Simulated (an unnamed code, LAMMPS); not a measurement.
## Aqueous Zn2+ and SO4 2-, 6.2 mol of salt per kg of water at 330 K (165 atoms): a single point

Aim: energy, forces, charges and density of states of aqueous Zn2+ and SO4 2-, 6.2 mol of salt per kg of water at 330 K (165 atoms) at a fixed geometry.

Program: the unnamed code. Level of theory: Kohn-Sham DFT, LDA, PAW (set soft_2), plane waves. Results are calculated unless marked as measured.

**1. Set-up**

The cell holds 165 atoms: 65 O, 5 S, 90 H and 5 Zn. Cell: a = 11.008 Å, b = 11.008 Å, c = 11.008 Å, α = 90.0°, β = 90.0°, γ = 90.0°. 45 H2O, 5 Zn2+, 5 SO4 2- placed at random, at 2.01 g/cm³; overlaps pushed apart, then 10 ps at 420 K with divalent ions of Li, Roberts, Chakravorty and Merz (J. Chem. Theory Comput. 9, 2733 (2013)); MMFF94 bonds, angles, torsions, charges and radii (Halgren, J. Comput. Chem. 17, 490 (1996)) in harmonic and 12-6 forms; SPC/E water (Berendsen, Grigera and Straatsma, J. Phys. Chem. 91, 6269 (1987)). Snapshot after 20 ps at 330 K and fixed volume.

Before any run, some limits are plain. The network of contacts between molecules at the start is that of the classical potential that made the cell, and needn't be the one that DFT or experiment would give. The concentration wasn't checked against solubility and may exceed it. The functional has no dispersion term, which matters for the binding between molecules or layers, where LDA binds through overlap of densities alone. The density was typed from a rule of thumb and may lie off the real one at this temperature. Sampling is at Γ alone, for a cell whose shortest periodic width is 11 Å.

**2. How the cell was made**

A classical potential makes the cell.

This step: classical MD, divalent ions of Li, Roberts, Chakravorty and Merz (J. Chem. Theory Comput. 9, 2733 (2013)); MMFF94 bonds, angles, torsions, charges and radii (Halgren, J. Comput. Chem. 17, 490 (1996)) in harmonic and 12-6 forms; SPC/E water (Berendsen, Grigera and Straatsma, J. Phys. Chem. 91, 6269 (1987)) (LAMMPS 22 Jul 2025 - Update 4).

The input, in.lmp:

```
# aqueous Zn2+ and SO4 2-, 6.2 mol of salt per kg of water
units real
atom_style full
boundary p p p
bond_style harmonic
angle_style harmonic
dihedral_style opls
improper_style harmonic
special_bonds lj 0 0 0.5 coul 0 0 0.75
read_data data.lmp
neigh_modify delay 0 every 1 check yes one 4000
comm_modify cutoff 12.0
timestep 0.5
thermo_style custom step time temp pe press density
thermo_modify norm yes
# push overlapping molecules apart
pair_style soft 2.6
pair_coeff * * 0.0
variable a equal ramp(1,60)
fix ad all adapt 1 pair soft a * * v_a
velocity all create 420 784451 mom yes dist gaussian
fix lim all nve/limit 0.03
fix lan all langevin 420 420 50 784452 zero yes
thermo 1000
run 3000 post no
unfix ad
pair_style lj/cut/coul/long 9.0
pair_modify mix arithmetic tail yes
pair_coeff 1 1 0.0763 3.0960   # O
pair_coeff 2 2 0.2681 3.4180   # S
pair_coeff 3 3 0.1553 3.1660   # O
pair_coeff 4 4 0.0000 1.0000   # H
pair_coeff 5 5 0.0035 2.2736   # Zn
kspace_style pppm 1.0e-4
# [... 18 lines left out ...]
compute msd all msd com yes
thermo 5000
fix md all nvt temp 330 330 100
run 20000 post no
print "== T330: mean square displacement over the hold $(c_msd[4]:%.2f) A^2"
unfix md
uncompute msd
write_dump all custom T330.dump id type xs ys zs modify sort id
```

Started as:

```
$ lmp -in in.lmp -log none -nocite
```

Log:

```text
LAMMPS (22 Jul 2025 - Update 4)
Reading data file ...
  orthogonal box = (0 0 0) to (11.00803 11.00803 11.00803)
  165 atoms
  orthogonal box = (0 0 0) to (11.00803 11.00803 11.00803)
  110 bonds
  75 angles
   Step          Time           Temp          PotEng         Press         Density
         0   0              420            1.2689576     -3856.6531      2.0140017
      1000   500            424.95835      3.2153854      89945.285      2.0140017
      2000   1000           417.28245      3.4715014      176484.5       2.0140017
      3000   1500           388.87125      4.0211716      244570.12      2.0140017
PPPM initialization ...
  G vector (1/distance) = 0.31465146
  grid = 8 8 8
  estimated relative force accuracy = 6.4459264e-05
   Step          Time           Temp          PotEng         Press         Density
      3000   1500           388.87125     -8.0002276      136248.78      2.0140017
      3100   1550           388.87125     -26.373359      5523.7414      2.0140017
      3200   1600           388.87125     -26.621077      11596.28       2.0140017
      3300   1650           388.87125     -26.790951      9493.5923      2.0140017
Minimization stats:
  Stopping criterion = max iterations
  Energy initial, next-to-last, final =
     -8.00022764511096  -26.7900227243621  -26.7909513942367
  Force two-norm initial, final = 1284.656 16.569904
  Iterations, force evaluations = 300 581
   Step          Time           Temp          PotEng         Press         Density
         0   0              420           -26.790951      10015.08       2.0140017
      1000   500            482.14475     -25.55064       20225.723      2.0140017
      2000   1000           402.54949     -25.596395      27097.433      2.0140017
   Step          Time           Temp          PotEng         Press         Density
      2000   1000           554.77409     -26.113045     -1982.2019      2.0140017
[... 5 lines left out ...]
   Step          Time           Temp          PotEng         Press         Density
[... 4 lines left out ...]
   Step          Time           Temp          PotEng         Press         Density
[... 2 lines left out ...]
     25000   24000          333.9328      -26.573004      11652.245      2.0140017
     30000   29000          300.21807     -26.441969      2751.7481      2.0140017
     35000   34000          307.63588     -26.537168      3445.0091      2.0140017
     37000   36000          300.14693     -26.603714      5932.6766      2.0140017
== T330: mean square displacement over the hold 1.81 A^2
```

The input also reads data.lmp (atoms, bonds and types; not printed here).

**3. Plane-wave single point**

One self-consistent run at the given positions yields energy and forces.

The input, input.yaml:

```yaml
crystal:
  lattice:
    - [11.00803, 0.0, 0.0]
    - [0.0, 11.00803, 0.0]
    - [0.0, 0.0, 11.00803]
  atoms:
    - { symbol: O, position: [0.51484, 0.03762, 0.79601] }
    - { symbol: S, position: [0.4261, 0.95416, 0.74589] }
    - { symbol: O, position: [0.42402, 0.95252, 0.61841] }
    - { symbol: O, position: [0.30942, 0.98307, 0.7949] }
    - { symbol: O, position: [0.46166, 0.83579, 0.79489] }
    - { symbol: O, position: [0.7704, 0.18574, 0.12287] }
    - { symbol: S, position: [0.90124, 0.18963, 0.13759] }
    - { symbol: O, position: [0.94977, 0.06474, 0.12422] }
    - { symbol: O, position: [0.92863, 0.24784, 0.24908] }
    - { symbol: O, position: [0.9489, 0.2656, 0.04115] }
    - { symbol: O, position: [0.39981, 0.59327, 0.14521] }
    - { symbol: S, position: [0.2941, 0.51834, 0.15512] }
    - { symbol: O, position: [0.25154, 0.50396, 0.03654] }
    - { symbol: O, position: [0.19495, 0.56811, 0.23061] }
    - { symbol: O, position: [0.32946, 0.40544, 0.20378] }
    - { symbol: O, position: [0.06465, 0.3378, 0.52784] }
    - { symbol: S, position: [0.13604, 0.34989, 0.63849] }
    - { symbol: O, position: [0.22976, 0.26614, 0.62184] }
    - { symbol: O, position: [0.07567, 0.31296, 0.74664] }
    - { symbol: O, position: [0.1796, 0.47666, 0.64775] }
    - { symbol: O, position: [0.4794, 0.79992, 0.26088] }
    - { symbol: S, position: [0.58772, 0.75902, 0.32154] }
    - { symbol: O, position: [0.55909, 0.6972, 0.43258] }
    - { symbol: O, position: [0.67508, 0.85563, 0.33551] }
    - { symbol: O, position: [0.61992, 0.67481, 0.23177] }
    - { symbol: O, position: [0.43905, 0.2165, 0.1431] }
    - { symbol: H, position: [0.37567, 0.15753, 0.11556] }
    - { symbol: H, position: [0.39989, 0.29609, 0.16268] }
    - { symbol: O, position: [0.94531, 0.58784, 0.55238] }
    - { symbol: H, position: [0.98292, 0.50656, 0.53716] }
    - { symbol: H, position: [0.99176, 0.65161, 0.50735] }
    - { symbol: O, position: [0.428, 0.821, 0.02501] }
    [... 127 atom lines left out ...]
    - { symbol: H, position: [0.48906, 0.6955, 0.55446] }
    - { symbol: Zn, position: [0.29672, 0.57829, 0.6414] }
    - { symbol: Zn, position: [0.61119, 0.1903, 0.12149] }
    - { symbol: Zn, position: [0.02081, 0.29251, 0.89807] }
    - { symbol: Zn, position: [0.50773, 0.70613, 0.12428] }
    - { symbol: Zn, position: [0.01011, 0.29482, 0.3784] }
kpoints:
  mp_grid: { grid: [1, 1, 1] }
hamiltonian:
  xc: lda
scf:
  occupations: { method: gaussian, width: 0.05 }
output:
  forces: true
  stress: true
  populations: true
  dos:
    method: { smearing: { sigma: 0.1 } }
    de: 0.1
    projected: { site_lists: { H: [H], O: [O], S: [S], Zn: [Zn] } }
  eigenvalues: true
  write_density: true
  write_potential: true
  volumetric_format: npy
```

Started as:

```
$ dft run input.yaml --threads 8 --pin off --max-ram 15872MiB --backend cpu --events-out ev --progress --plain --runs-dir out
```

Log:

```text
Engine: dft, aarch64-unknown-linux-gnu
Pseudopotentials: kind: paw
Pseudopotential: O, paw, valence charge 6, recommended cutoff 420 eV (normal), O.paw
Pseudopotential: S, paw, valence charge 6, recommended cutoff 420 eV (normal), S.paw
Pseudopotential: H, paw, valence charge 1, recommended cutoff 420 eV (normal), H.paw
Pseudopotential: Zn, paw, valence charge 12, recommended cutoff 420 eV (normal), Zn.paw
[... 3 lines on functional and potentials left out ...]
Crystal: 165 atoms, lattice volume = 1333.917 Å³
Basis set: ecut = 420 eV, 26001 PW (Γ)
Bands: 450, of which v1, the nominal top of the filled ones, is band 285 counted from 1 (284 counted from 0)
Symmetry: 1 space group operations
Space group: P1 (ITA 1), of the structure as read, at distance tolerance 1.1e-4 Å
k-points: 1
[... 12 lines on functional and potentials left out ...]
Initial density: superposition of atomic densities (neutral atoms: chi_scale 0, normalization atom), corrected by the library's trained network
Initial wavefunctions: pseudopotential atomic-orbital guess
Functional: x = slater, c = lda
SCF iter   1: F=—  HF=-58081.877363 eV  |F-HF|=—  |Δ(HF+E_count)|=         —  Δρ=1.05e-2  dr2=1.26e0  ethr=1.77e-3  ⟨swp⟩=5.0  Hψ=1933  notcnv=0  defer=152
preconditioner: auto → Resta (q_TF=auto, 2.368 Å⁻¹)  ε∞=2.8  [insulator: Δε(μ)=3.534 eV  Ē_g=17.902 eV  σ=0.050 eV  W_gap=1.00  n_scr=304 (ndim 8)  ℏωp=24.3 eV  f_vac=0.167  D(μ)=0.00/eV (n_scr^D=0)  ε∞_Penn≈2.8]
SCF iter   2: F=—  HF=-58081.475475 eV  |F-HF|=—  |Δ(HF+E_count)|=   4.02e-1  Δρ=4.30e-3  dr2=1.80e-1  ethr=2.22e-4  ⟨swp⟩=2.0  Hψ=798  notcnv=0  defer=158
SCF iter   3: F=—  HF=-58081.412966 eV  |F-HF|=—  |Δ(HF+E_count)|=   6.25e-2  Δρ=1.62e-3  dr2=3.71e-2  ethr=3.17e-5  ⟨swp⟩=2.0  Hψ=572  notcnv=0  defer=158
SCF iter   4: F=—  HF=-58081.401066 eV  |F-HF|=—  |Δ(HF+E_count)|=   1.19e-2  Δρ=4.92e-4  dr2=2.86e-3  ethr=6.50e-6  ⟨swp⟩=2.0  Hψ=573  notcnv=0  defer=158
SCF iter   5: F=—  HF=-58081.400459 eV  |F-HF|=—  |Δ(HF+E_count)|=   6.08e-4  Δρ=2.46e-4  dr2=7.16e-4  ethr=5.02e-7  ⟨swp⟩=3.0  Hψ=622  notcnv=0  defer=158
SCF iter   6: F=—  HF=-58081.400400 eV  |F-HF|=—  |Δ(HF+E_count)|=   5.89e-5  Δρ=1.04e-4  dr2=1.28e-4  ethr=1.26e-7  ⟨swp⟩=3.0  Hψ=568  notcnv=0  defer=158
SCF iter   7: F=—  HF=-58081.400400 eV  |F-HF|=—  |Δ(HF+E_count)|=   7.18e-7  Δρ=3.07e-5  dr2=1.26e-5  ethr=2.25e-8  ⟨swp⟩=2.0  Hψ=570  notcnv=0  defer=158
SCF iter   8: F=—  HF=-58081.398043 eV  |F-HF|=—  |Δ(HF+E_count)|=   2.36e-3  Δρ=1.36e-5  dr2=2.01e-6  ethr=2.21e-9  ⟨swp⟩=2.0  Hψ=668  notcnv=0  defer=158
SCF iter   9: F=—  HF=-58081.398043 eV  |F-HF|=—  |Δ(HF+E_count)|=   7.55e-7  Δρ=6.65e-6  dr2=4.33e-7  ethr=3.52e-10  ⟨swp⟩=3.0  Hψ=576  notcnv=0  defer=158
SCF iter  10: F=-58081.398043 eV  HF=-58081.398043 eV  |F-HF|=5.41e-9  |Δ(HF+E_count)|=   5.63e-8  Δρ=1.71e-6  dr2=3.71e-8  ethr=1.75e-11  ⟨swp⟩=21.0  Hψ=4544  notcnv=0
SCF 1 converged in 10 iterations: F = -58081.398043 eV  dr2 = 3.71e-8
  greatest PAW one-centre occupation: 0.994 electrons in one spin orbital (limit 2), on the Zn atom at site 164 (counted from 0), in its partial waves of l = 2
SCF converged after 10 iterations
Free energy (F): -58081.398043 eV
Harris-Foulkes:  -58081.398043 eV  (|F-HF|=5.41e-9)
Internal energy: -58081.398043 eV  (E = F + TS)
E sigma→0 (E₀):  -58081.398043 eV
Fermi energy:    3.058631 eV
--- Per-component energies (eV) ---
  E_band       = -3920.791986
  E_kinetic    = 13917.461027
  E_local      = -52205.030023  (includes V_loc(G=0)·N_el)
  E_nonlocal   = 6694.134239
  E_hartree    = 20015.268762
  E_xc         = -6630.568702
  E_vxc        = -7760.447418  (∫ρ·V_xc dr)
  E_paw        = -21333.276442  (= ΣΔE_a)
  E_vpaw       = -4597.516702  (= ΣTr[D̂ρ^β])
  E_aug_tail   = 0.065776  (compensation charges beyond the density's cutoff)
  E_ewald      = -18554.304271
  E_core_change = 14.851591  (= ΣΔE_core)
  E_smearing   = -0.000000  (= −TS)
  E_closure    = 0.000000  (closes the sum)
  Σ components = -58081.398043   (vs F -58081.398043, Δ=0.00e0)
--- Forces (eV/Å), atoms counted from 1 ---
  atom   1  O      0.92792603     0.96339563    -1.15992872
  atom   2  S      0.83072672    -0.31312366     4.32493833
  atom   3  O      0.28291084    -0.40609059    -4.04071123
  atom   4  O     -1.86533678     1.18678107     0.31584158
  atom   5  O     -0.00476392    -1.80734239     0.05170763
  atom   6  O      3.00001459    -0.57812403    -0.12489451
  atom   7  S     -1.34388062     0.08459921    -1.59122140
  atom   8  O      0.16271013    -0.63128216     0.34736008
  atom   9  O     -1.04756371    -0.78027319    -0.32207221
  atom  10  O     -0.15167538     0.40591662     1.65226765
  atom  11  O     -0.90923611    -0.90891392     1.28613612
  atom  12  S     -0.23838157     3.03492431     1.39696512
  atom  13  O     -2.25848066    -0.32217342    -4.77710828
  atom  14  O      0.55688451     0.31836469     0.48462546
[...]
atom 164  Zn    -0.72737680     1.04445992    -5.86273695
  atom 165  Zn    -0.37178859     1.01364061     1.00059649
  max |Σ_I F_I| component: 2.15e-4 eV/Å
--- Stress (GPa, compression-positive) ---
        7.342461      -0.418154       0.151338
       -0.418154       5.720327       0.762407
        0.151338       0.762407       7.772055
  P = ⅓ Tr σ = 6.9449 GPa (69.449 kbar)
--- Band table (eV) ---
  k-point 0: bands = ["-24.9586", "-24.8836", "-24.2322", "-23.1791", [... 434 levels ...], "14.1239", "14.1591", "14.2132", "14.2670", "14.2739", "14.3285", "14.3532", "14.3708", "14.4456", "14.5334", "14.5569", "14.6010"]
--- Löwdin populations: 165 sites ---
  site symbol       q [e]
     0      O      6.7132
     1      S      3.4364
     2      O      6.6969
[...]
164     Zn     10.4477
  spilling = 0.012281 (of n_electrons = 570.000000)
```

Wall time 15 s (8 threads of Arm Neoverse V2, shared host); peak memory 1.9 GiB.

Numbers from this run:

```
free energy                                      : -58081.3980 eV
free energy per atom                             : -352.0085 eV/atom
SCF cycles                                       : 10
pressure                                         : 6.945 GPa
r.m.s. force component                           : 1.041 eV/Å
longest force                                    : 8.732 eV/Å
Fermi energy                                     : 3.059 eV
gap (highest filled to lowest empty level) : 3.293 eV
spilling of the projection                       : 0.01228
```

Neighbours are counted within 1.21 Å (H-O), 1.88 Å (O-S), 2.50 Å (O-Zn).

Length of the force by element and coordination:

```tsv
element	coordination	atoms	mean length of the force (eV/Å)	spread	least	most
H	all	90	0.696	0.297	0.150	1.42
O	all	65	1.67	1.64	0.175	8.73
O	1	11	2.74	1.92	0.739	6.96
O	2	34	1.43	1.82	0.175	8.73
O	3	20	1.48	0.564	0.43	2.80
S	all	5	3.73	0.990	2.08	4.98
Zn	all	5	2.73	1.85	0.536	6.00
Zn	5	1	6.00	0	6.00	6.00
Zn	6	4	1.91	0.968	0.536	2.88
```

Löwdin charges by element and coordination (they lack the spilled electrons, 0.042 e an atom on average):

```tsv
element	coordination	atoms	mean charge (e)	spread	least	most
H	all	90	0.378	0.0114	0.351	0.407
O	all	65	-0.734	0.0581	-0.886	-0.623
O	1	11	-0.723	0.018	-0.755	-0.697
O	2	34	-0.726	0.0769	-0.886	-0.623
O	3	20	-0.752	0.0154	-0.784	-0.726
S	all	5	2.58	0.0241	2.55	2.62
Zn	all	5	1.56	0.0099	1.55	1.57
Zn	5	1	1.57	0	1.57	1.57
Zn	6	4	1.55	0.0032	1.55	1.55
```

Density of states as counts of states in windows of 1 eV (from the Fermi level), total and the larger projections:

```tsv
from (eV)	to (eV)	total	O p	H s	Zn d	O s
-14	-13	3.8	1.8	0.4	0.0	1.1
-13	-12	5.4	2.5	0.3	0.2	1.6
-12	-11	17.0	10.5	2.5	0.5	1.6
-11	-10	27.6	18.3	5.6	0.7	1.1
-10	-9	48.2	33.2	10.6	0.9	1.7
-9	-8	38.0	26.2	6.7	2.3	1.6
-8	-7	34.6	24.0	2.0	5.5	1.7
-7	-6	51.3	36.9	1.9	8.7	2.4
-6	-5	57.7	40.3	1.6	12.2	2.4
-5	-4	55.2	46.2	0.6	6.5	1.0
-4	-3	60.4	54.2	0.4	4.3	0.7
-3	-2	35.7	28.6	0.3	5.6	0.8
-2	-1	5.1	2.7	0.1	2.0	0.3
-1	1	0.0	0.0	0.0	0.0	0.0
1	2	2.0	0.1	1.1	0.0	0.5
2	3	1.9	0.2	1.0	0.0	0.3
3	4	10.5	1.1	5.3	0.0	1.8
4	5	25.1	3.3	10.0	0.0	3.1
```

Between -26 and -14 eV lie 122 more states.

The levels nearest the highest filled one (over half full), pooled over k-points and spins:

```tsv
level less the highest filled one (eV)	occupation
-0.581	2
-0.443	2
-0.373	2
-0.327	2
-0.263	2
0	2
3.29	0
4.56	0
4.83	0
4.99	0
5.11	0
5.33	0
```

Electrostatic potential energy in the bc plane at fractional x = 0.304, with atoms of O and S and H and Zn within 0.2 Å of it. With pseudopotentials it is smooth inside the atoms' cores, unlike the true potential.

Values in eV, 13 rows by 16 columns, each cell a mean:
```
-21  -1   5   0   3   5   5   5  -4   1   6   7   7   6   5   3
 -1   5   7   7   7   8   7   5 -18 -21   3   7   6   5   4  -2
-25   6   7   7   6   7   7   7  -4 -25   1   7   6   5   0 -34
 -1   6   6   4   3   6   7   6  -2 -11   0   6   6   6   3  -6
  5   5   5   3   4   6   7   4 -23 -37 -15   6   7   6   5   4
  5   5   3  -4   4   7   8   7  -4 -14  -2   6   7   4   3   5
  6   5   5   5   6   8   8   8   4 -21 -14  -2   4 -15  -8   5
  2  -9   1   6   7   7   7   8   4 -18 -14  -3   0 -32 -17   4
-27 -34   2   7   6   6   5   6   6   5   6   6   5   2   2 -19
  1  -2   7   7   6   2 -12  -4  -3   2   6   7   6   6   6   5
  8   8   7   7   6  -1 -32 -34 -35 -19   4   7   7   7   7   7
 -5  -1   5   6   7   6   2 -17 -31 -13   5   7   7   6   6   5
-35 -23   6   3   5   5   4  -3 -13   4   7   7   7   6   5   2
```
Columns run along b (11.0 Å; values clipped at the 3rd and 97th percentile), rows up along c (11.0 Å). Atoms in or near the plane, at fractional coordinates: O at (0.98, 0.79), S at (0.52, 0.16), H at (0.68, 0.45), O at (0.85, 0.43), H at (0.54, 0.90), O at (0.05, 0.04), O at (0.06, 0.33), H at (0.97, 0.34), Zn at (0.58, 0.64).

(Continued in part 2 of 2.)

[Logs are printed without paths, hosts, clocks, repeated set-up lines and the standing remarks that a program may print on its own settings, such as how far it seeks lower states.]

[Hosts, paths, dates, database ids (printed as entryN), source tags and the programs' standing remarks are cut or masked in the printed files.]

[The MMFF94 radii named for the starting cell were scaled by 0.96; in molecules described by MMFF94, hydrogen bound to N, O or S took a small fixed 12-6 site in their place.]
